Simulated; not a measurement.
# NbC (Niobocarbide, Fm-3m): free strain along [-110] against strain, fitted and tested on a withheld row

System: NbC (Niobocarbide, Fm-3m), 1 C and 1 Nb in the cell. From the study “NbC (Niobocarbide, Fm-3m): modes against uniaxial strain along [110]”.

Method: DFT LDA, scalar-relativistic, plane waves, PAW; PAW set soft_1. Settings shared by all rows: cutoff 420 eV. The runs are without spin polarisation, although the cell has an odd electron count. The PAW files were made for PBE; the program adapts parts of them to the functional of the run, but their partial waves stay those of PBE, an approximation that was not tested in this session. Only the zone centre was solved, so an instability at another wavevector cannot show here.

Stress is positive in compression; energies are extrapolated to zero smearing, and E0 is that at rest; the edges not held and the atoms are relaxed in each cell; all runs use 16×16×16 k points and Methfessel-Paxton smearing of 0.2 eV.

Results; the value marked ? is withheld:

```
strain (%)  free strain along [-110] (%)
        -4                         1.705
        -3                         1.248
        -2                         0.814
        -1                         0.399
         0                         0.000
         1                             ?
         2                        -0.748
         3                        -1.105
         4                        -1.459
```

What free strain along [-110] should the row at strain = 1 % hold? Fit a suitable law to the other rows.

**Law.** A free edge answers a strain in proportion at first, so a cubic holds the ratio and its change. In symbols, y = c0 + c1 x + c2 x² + c3 x³, both in %, with free strain along [-110] in %.

**Fit.** Least squares on 8 rows gives c0 = 0.0020541, c1 = -0.38851, c2 = 0.0076038 and c3 = -4.3301e-4.

```
strain (%)  computed      fit  computed − fit
        -4     1.705   1.7055         -0.0005
        -3     1.248   1.2477          0.0003
        -2     0.814   0.8130          0.0010
        -1     0.399   0.3986          0.0004
         0     0.000   0.0021         -0.0021
         2    -0.748  -0.7480          0.0000
         3    -1.105  -1.1067          0.0017
         4    -1.459  -1.4580         -0.0010
```

At zero strain the ratio is −c1 = 0.389, the Poisson ratio for this pair of directions.

**Prediction.** At strain = 1 % the law predicts -0.3793 %. The computed value is -0.381 %, 0.0017 below the prediction (0.5 % of it). The row lies between fitted rows, so this is an interpolation. The miss is 1.6 times the rms residual of the fit, 0.0011.

Wall times in the study that this comes from, which may hold more runs than are used here (LDA, NbC, 2 atoms, cutoff 420 eV), all on 4 threads of Arm Neoverse V1, shared host:

| run | k-mesh | runs | wall time |
| --- | --- | --- | --- |
| cell relaxation | 8×8×8 | 1 | 1.3 s |
| cell relaxation | 16×16×16 | 10 | 2.9 to 26 s each |
| DFPT phonons | 16×16×16 | 9 | 9 to 40 s each |

[Logs are printed without paths, hosts, clocks, repeated set-up lines and the standing remarks that a program may print on its own settings, such as how far it seeks lower states.]

[Hosts, paths, dates, database ids (printed as entryN), source tags and the programs' standing remarks are cut or masked in the printed files.]
